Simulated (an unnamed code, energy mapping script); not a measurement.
# EuS in the rock-salt structure: energy mapping under PBE+U (6 eV), part 2 of 2

How strongly do the moments of EuS in the rock-salt structure couple under PBE+U (6 eV)? The plan is to run several orders and fit a Heisenberg model.

PBE with U = 6 eV on Eu f, ortho-atomic projectors; plane waves, U on orthogonalised atomic orbitals unless named otherwise, collinear spin, no spin–orbit coupling.

So far. Step 9 (Run 6 (uncompensated ++−; cell C, 6 atoms)): The run ends ferrimagnetic, 4.65 meV a magnetic atom above the parallel order of its cell. Step 10 (Parallel start in cell D (6 atoms)): The run ends ferromagnetic. For each magnetic atom its energy differs from the parallel run of the first cell by -0.27 meV, an error that one common reference would have brought in.

## Step 11: Uncompensated ++− start in cell D (6 atoms)

This order reverses 4 of the 12 neighbours at 4.24 Å, 4 of the 6 neighbours at 6.00 Å and 12 of the 24 neighbours at 7.35 Å, counted for an average magnetic atom.

The input, input.yaml:

```yaml
crystal:
  lattice:
    - [0.0, 2.998857262, 2.998857262]
    - [-2.998857262, 0.0, -2.998857262]
    - [-5.997714524, -5.997714524, 5.997714524]
  atoms:
    - { symbol: Eu, position: [0.0, 0.0, 0.0], spin: 7.0 }
    - { symbol: Eu, position: [0.333333333, 0.666666667, 0.666666667], spin: 7.0 }
    - { symbol: Eu, position: [0.666666667, 0.333333333, 0.333333333], spin: -7.0 }
    - { symbol: S, position: [0.666666667, 0.333333333, 0.833333333] }
    - { symbol: S, position: [0.0, 0.0, 0.5] }
    - { symbol: S, position: [0.333333333, 0.666666667, 0.166666667] }
magnetization:
  spin_polarized: true
kpoints:
  mp_grid: { grid: [7, 7, 3] }
hamiltonian:
  xc: pbe
  hubbard:
    sites:
      - { species: Eu, l: f, u_eff: 6.0 }
      - { site: 0, l: f, u_eff: 6.0, starting_ns: [{ spin: up, occupation_matrix: eu1_major }, { spin: down, occupation_matrix: eu1_minor }] }
      - { site: 1, l: f, u_eff: 6.0, starting_ns: [{ spin: up, occupation_matrix: eu1_major }, { spin: down, occupation_matrix: eu1_minor }] }
      - { site: 2, l: f, u_eff: 6.0, starting_ns: [{ spin: up, occupation_matrix: eu1_minor }, { spin: down, occupation_matrix: eu1_major }] }
    projectors: ortho-atomic
    occupation_matrices:
      eu1_major:
        matrix:
          - [0.992, 0.0, 0.0, 0.0, 0.0, 0.0, 0.0]
          - [0.0, 0.994, 0.0, 0.0, 0.0, 0.001, 0.0]
          - [0.0, 0.0, 0.994, 0.0, 0.0, 0.0, -0.001]
          - [0.0, 0.0, 0.0, 0.995, 0.0, 0.0, 0.0]
          - [0.0, 0.0, 0.0, 0.0, 0.995, 0.0, 0.0]
          - [0.0, 0.001, 0.0, 0.0, 0.0, 0.993, 0.0]
          - [0.0, 0.0, -0.001, 0.0, 0.0, 0.0, 0.993]
      eu1_minor:
        matrix:
          - [0.003, 0.0, 0.0, 0.0, 0.0, 0.0, 0.0]
          - [0.0, 0.002, 0.0, 0.0, 0.0, -0.001, 0.0]
          - [0.0, 0.0, 0.002, 0.0, 0.0, 0.0, 0.001]
          - [0.0, 0.0, 0.0, 0.001, 0.0, 0.0, 0.0]
          - [0.0, 0.0, 0.0, 0.0, 0.001, 0.0, 0.0]
          - [0.0, -0.001, 0.0, 0.0, 0.0, 0.002, 0.0]
          - [0.0, 0.0, 0.001, 0.0, 0.0, 0.0, 0.002]
scf:
  occupations: { method: fermi_dirac, width: 0.05 }
output:
  eigenvalues: true
```

Command:

```bash
$ dft run input.yaml --threads 4 --pin off --max-ram 8192MiB --backend cpu --events-out ev --progress --plain --runs-dir out
```

The job ended after 23 s (4 threads of Arm Neoverse V1, shared host; peak memory 1 GiB; 86 s of CPU time).

The run ends ferrimagnetic, 2.35 meV a magnetic atom above the parallel order of its cell.

## Step 12: Order 9: parallel, cell E of 6 atoms

A new cell needs its own zero of energy.

This run holds the same structure in another cell (c 10.388 → 9.483 Å, α 90.0 → 102.9°, β 90.0 → 102.9°, γ 120.0 → 90.0°).

input.yaml: that of step 11 with these lines changed.

```diff
@@ -3,11 +3,11 @@
     - [0.0, 2.998857262, 2.998857262]
-    - [-2.998857262, 0.0, -2.998857262]
-    - [-5.997714524, -5.997714524, 5.997714524]
+    - [0.0, 2.998857262, -2.998857262]
+    - [-8.996571786, -2.998857262, 0.0]
   atoms:
     - { symbol: Eu, position: [0.0, 0.0, 0.0], spin: 7.0 }
-    - { symbol: Eu, position: [0.333333333, 0.666666667, 0.666666667], spin: 7.0 }
-    - { symbol: Eu, position: [0.666666667, 0.333333333, 0.333333333], spin: -7.0 }
-    - { symbol: S, position: [0.666666667, 0.333333333, 0.833333333] }
-    - { symbol: S, position: [0.0, 0.0, 0.5] }
-    - { symbol: S, position: [0.333333333, 0.666666667, 0.166666667] }
+    - { symbol: Eu, position: [0.333333333, 0.333333333, 0.666666667], spin: 7.0 }
+    - { symbol: Eu, position: [0.666666667, 0.666666667, 0.333333333], spin: 7.0 }
+    - { symbol: S, position: [0.833333333, 0.833333333, 0.666666667] }
+    - { symbol: S, position: [0.166666667, 0.166666667, 0.333333333] }
+    - { symbol: S, position: [0.5, 0.5, 0.0] }
 magnetization:
@@ -15,3 +15,3 @@
 kpoints:
-  mp_grid: { grid: [7, 7, 3] }
+  mp_grid: { grid: [6, 6, 6] }
 hamiltonian:
@@ -23,3 +23,3 @@
       - { site: 1, l: f, u_eff: 6.0, starting_ns: [{ spin: up, occupation_matrix: eu1_major }, { spin: down, occupation_matrix: eu1_minor }] }
-      - { site: 2, l: f, u_eff: 6.0, starting_ns: [{ spin: up, occupation_matrix: eu1_minor }, { spin: down, occupation_matrix: eu1_major }] }
+      - { site: 2, l: f, u_eff: 6.0, starting_ns: [{ spin: up, occupation_matrix: eu1_major }, { spin: down, occupation_matrix: eu1_minor }] }
     projectors: ortho-atomic
```

Elapsed: 31 s, on 4 threads; peak memory 1 GiB; 1.7 min of CPU time.

The run ends ferromagnetic. For each magnetic atom its energy differs from the parallel run of the first cell by -0.08 meV, an error that one common reference would have brought in.

## Step 13: Run 10 (uncompensated ++−; cell E, 6 atoms)

This order reverses 5.33 of the 12 neighbours at 4.24 Å, 1.33 of the 6 neighbours at 6.00 Å and 16 of the 24 neighbours at 7.35 Å, counted for an average magnetic atom.

input.yaml: that of step 12 with these lines changed.

```diff
@@ -8,3 +8,3 @@
     - { symbol: Eu, position: [0.333333333, 0.333333333, 0.666666667], spin: 7.0 }
-    - { symbol: Eu, position: [0.666666667, 0.666666667, 0.333333333], spin: 7.0 }
+    - { symbol: Eu, position: [0.666666667, 0.666666667, 0.333333333], spin: -7.0 }
     - { symbol: S, position: [0.833333333, 0.833333333, 0.666666667] }
@@ -23,3 +23,3 @@
       - { site: 1, l: f, u_eff: 6.0, starting_ns: [{ spin: up, occupation_matrix: eu1_major }, { spin: down, occupation_matrix: eu1_minor }] }
-      - { site: 2, l: f, u_eff: 6.0, starting_ns: [{ spin: up, occupation_matrix: eu1_major }, { spin: down, occupation_matrix: eu1_minor }] }
+      - { site: 2, l: f, u_eff: 6.0, starting_ns: [{ spin: up, occupation_matrix: eu1_minor }, { spin: down, occupation_matrix: eu1_major }] }
     projectors: ortho-atomic
```

It took 25 s on 4 threads; peak memory 1 GiB.

The run ends ferrimagnetic, 3.88 meV a magnetic atom above the parallel order of its cell.

## Step 14: Mapping onto a Heisenberg model

Each energy difference is a sum of couplings weighted by the pairs that the order reverses. A few near shells are fitted to the differences by least squares. Energies are those extrapolated to zero occupation width, not the free energies F.

The orders side by side; each is measured from the parallel order in the same cell and on the same mesh:

| order | atoms | energy (meV a magnetic atom) | moments (μB) | moments kept as typed | opposed neighbours at 4.24, 6.00, 7.35 Å |
| --- | --- | --- | --- | --- | --- |
| parallel in cell A | 4 | 0.00 | 6.88 | yes | 0, 0, 0 |
| compensated +− in cell A | 4 | 6.09 | 6.88 | yes | 8, 0, 16 |
| parallel in cell B | 4 | 0.00 | 6.88 | yes | 0, 0, 0 |
| compensated +− in cell B | 4 | 3.47 | 6.88 | yes | 6, 6, 12 |
| parallel in cell C | 6 | 0.00 | 6.88 | yes | 0, 0, 0 |
| uncompensated ++− in cell C | 6 | 4.65 | 6.88 | yes | 6.67, 2.67, 8 |
| parallel in cell D | 6 | 0.00 | 6.88 | yes | 0, 0, 0 |
| uncompensated ++− in cell D | 6 | 2.35 | 6.88 | yes | 4, 4, 12 |
| parallel in cell E | 6 | 0.00 | 6.88 | yes | 0, 0, 0 |
| uncompensated ++− in cell E | 6 | 3.88 | 6.88 | yes | 5.33, 1.33, 16 |

Couplings from the energies, with E = −Σ J e·e over ordered pairs:

| pair | distance (Å) | neighbours | J (meV) |
| --- | --- | --- | --- |
| Eu–Eu | 4.24 | 12 | 0.382 |
| Eu–Eu | 6.00 | 6 | -0.0909 |
| Eu–Eu | 7.35 | 24 | 3.5e-4 |

Adding the shell at 8.48 Å gives 0.38, -0.092, 7.1e-5 and 0.0052 meV and a mean-field temperature of 31.6 K.

In mean field these couplings order at 31.3 K, at q = 0 (the pattern repeats with the chemical cell).

## Step 15: Finite temperature

Mean field ignores fluctuations and overstates the ordering temperature, so the model is also sampled. The heat capacity peaks where order sets in.

Classical unit spins with these couplings on 8×8×8 copies of a cell that holds the lowest order (512 spins), heat-bath sweeps, cooled from random directions, 1009 sweeps to settle and 3027 measured at each temperature, averaged over 4 runs.

| T (K) | order along the lowest pattern | net moment | heat capacity (k_B a spin) |
| --- | --- | --- | --- |
| 3.76 | 0.95 | 0.95 | 1.01 |
| 6.43 | 0.91 | 0.91 | 1.09 |
| 10.4 | 0.84 | 0.84 | 1.17 |
| 13.1 | 0.79 | 0.79 | 1.29 |
| 15.8 | 0.73 | 0.73 | 1.36 |
| 19.8 | 0.60 | 0.60 | 1.78 |
| 22.4 | 0.47 | 0.47 | 2.10 |
| 25.1 | 0.27 | 0.27 | 1.60 |
| 27.8 | 0.15 | 0.15 | 0.70 |
| 31.8 | 0.10 | 0.10 | 0.36 |
| 34.4 | 0.09 | 0.09 | 0.27 |

The smoothed heat capacity peaks at 22.9 K.

## Step 16: What came out

```
lowest order tried                    : parallel
largest fitted value, Eu–Eu at 4.24 Å : 0.382 meV
ordering temperature, mean field      : 31.3 K
heat-capacity peak, Monte Carlo       : 22.9 K
```

In words: Of the orders tried, EuS in the rock-salt structure prefers parallel moments under PBE+U (6 eV), and the heat capacity of the fitted model peaks near 23 K (Monte Carlo, classical spins). The largest fitted coupling is the Eu–Eu pair at 4.24 Å, ferromagnetic at 0.38 meV, across a ligand at about 90°. The orders also reverse pairs at 8.48 Å, which are not fitted, so the fitted values hold their part too. With 5 differences for 3 couplings the fit misses by 0.040 meV at most, a small part of the spread. Moments change by under 0.1 % against the parallel run of the same cell, so their size stays put. Monte Carlo puts the peak at 0.73 of the mean-field temperature, since mean field leaves out fluctuations. In tests on simple cubic and body-centred models such peaks lay 5 to 6 % under the bulk value. The parallel order holds 7 μB a magnetic atom, spin 3.5; the common factor (S+1)/S would raise the classical 22.9 K to 29.4 K, a correction that often overshoots. The classical value and the one scaled by (S+1)/S differ by a factor of 1.3, so closeness of either to the measured temperature is partly a matter of convention. The cell was built from a prototype and relaxed; a distortion that needs a larger cell, or another structure that the compound may prefer, is not captured.

1 further run of the session is left out of this account and of its counts and ranges: runs hit by known faults of a program or its files, repeats, responses too ill-conditioned to give a U, cells squeezed past sense, harmless faults, or fits whose shells could not be counted again from the structure.

Computed beside measured:

```
                             quantity  measured    PBE (U 6 eV)  PBE+U (6 eV), Monte Carlo  PBE+U (6 eV), Monte Carlo × (S+1)/S
               lattice constant a (Å)    5.9691  5.998 (+0.5 %)                          -                                    -
ordering temperature (spin model) (K)      16.6               -             22.9 (+38.0 %)                       29.4 (+77.4 %)
```

Measured values from pmc:9457925 (2022) and arxiv:0809.2529 (2008).

**Verdict.** The lattice constant a is off by +0.5 %. The ordering temperature is off by +38.0 % at PBE+U (6 eV), Monte Carlo: a clear miss. The grades are ours: good and fair within 0.7 and 1.5 % for the lattice constant a. For lattice constants the calculation has a static lattice, without zero-point motion or thermal expansion.

[Logs and program files are shortened in this print: banners, set-up blocks, solver, clock and traceback lines can be left out without a mark of their own.]

[Logs are printed without paths, hosts, clocks, repeated set-up lines and the standing remarks that a program may print on its own settings, such as how far it seeks lower states.]

[Hosts, paths, dates, database ids (printed as entryN), source tags and the programs' standing remarks are cut or masked in the printed files.]

[Where a cell is said to come from a database of computed structures, the database is the Materials Project.]
